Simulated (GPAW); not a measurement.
# Calculated records

### GaN: optical spectrum from first principles

It takes space group P6_3mc (No. 186, hexagonal). Conventional cell: a = 3.180 Å, b = 3.180 Å, c = 5.166 Å, α = 90.00°, β = 90.00°, γ = 120.00°. Ga has 4 N at 1.94 to 1.95 Å nearest. N has 4 Ga at 1.94 to 1.95 Å nearest. Farther neighbours and most contacts between anions are not listed.

```xyz
4
Lattice="3.1800 0.0000 0.0000 -1.5900 2.7540 0.0000 0.0000 0.0000 5.1660" Properties=species:S:1:pos:R:3 pbc="T T T"
Ga    1.5900    0.9180    2.5830
Ga    0.0000    1.8360    0.0000
N     1.5900    0.9180    4.5203
N     0.0000    1.8360    1.9373
```

```
method                                                                                           : DFT, PBE, plane-wave PAW (GPAW data sets), scalar-relativistic, RPA, optical limit (and 2 further levels or steps)
program                                                                                          : GPAW 26.7.0
settings of one run                                                                              : response mesh 12×12×6, line width 0.12 eV, local field cutoff 50 eV, cutoff 550 eV, RPA kernel
cost                                                                                             : 3 runs, 1.9 min in all on 1 thread of Arm Neoverse V2, shared host (the runs of this entry)
notes                                                                                            : The database entry behind the starting cell differs from later determinations by our own check (about 0.3 % short, ideal inner coordinate). Excitons and phonon-assisted transitions are missing; PBE gaps are as a rule too small, which pulls the onset down and ε∞ up. Distinct maxima of Im ε, read by a parabola through the highest points, lie at 5.88 eV (6.6), 6.45 eV (7.7), 7.25 eV (6.7) and 8.12 eV (6.8) for E ∥ x.
electronic dielectric constant ε∞, mean over x, y and z (by symmetry where fewer were run) (RPA) : 5.55
main peak of Im epsilon, first axis                                                              : 6.45 eV
```

At this level (PBE, RPA) GaN has a mean ε∞ = 5.55 and n = 2.37 at 1550 nm (E ∥ x), and Im ε peaks at 6.4 eV (E ∥ x). On the mesh the gap is 2.02 eV and the least direct gap 2.02 eV.

[Machine, clock and banner lines and Python warnings are left out of the logs.]

[Logs are printed without paths, hosts, clocks, repeated set-up lines and the standing remarks that a program may print on its own settings, such as how far it seeks lower states.]

[Hosts, paths, dates, database ids (printed as entryN), source tags and the programs' standing remarks are cut or masked in the printed files.]
